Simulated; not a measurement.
Rows from a G0W0 calculation on Ge3N4 (I-43d) (G0W0 on LDA, plane waves, PAW; PAW set soft_1; 4×4×4 mesh, 674 empty bands, screening to 150 eV, PAW set soft_1 files), in eV. Spin-orbit coupling is left out.

```
row      Σx     Σc     Vxc     Z
  A  -22.25   3.59  -18.14  0.76
  B  -22.28   3.44  -18.35  0.76
  C  -13.39  -3.95  -18.19  0.80
  D  -22.20   3.29  -18.44  0.76
  E  -11.19  -4.30  -16.38  0.81
  F  -12.18  -4.58  -17.76  0.79
```

Q: Which rows are filled states and which are empty ones, and how can one tell?

Filled: A, B and D. Empty: C, E and F. The sign of Σc tells: for a filled state bare exchange, which holds its interaction with itself, lies below Vxc (Σx − Vxc is -3.8 eV or lower here) and screening gives part back as a positive Σc. For an empty state Σx lies above Vxc (+4.8 eV or more) and the Coulomb hole leaves Σc negative.

Measured cost: 42 s on 1 × NVIDIA H100 80GB HBM3 (shared by up to 3 runs) with 4 threads of AMD EPYC 7R13 (Zen 3), shared host (G0W0, LDA, Ge3N4, 14 atoms, k-mesh 4×4×4, cutoff 420 eV, 674 empty bands, screening cutoff 150 eV, contour deformation).

[Paths, hosts, dates, memory and timing lines, banners, echoed tables and standing remarks are left out of the program output.]

[Logs are printed without paths, hosts, clocks, repeated set-up lines and the standing remarks that a program may print on its own settings, such as how far it seeks lower states.]

[Runs of the session that timed out or met a known fault of the program may be left out.]

[Cells called generated may have been cut or substituted from an entry of the Crystallography Open Database or the Materials Project.]

[Hosts, paths, dates, database ids (printed as entryN), source tags and the programs' standing remarks are cut or masked in the printed files.]
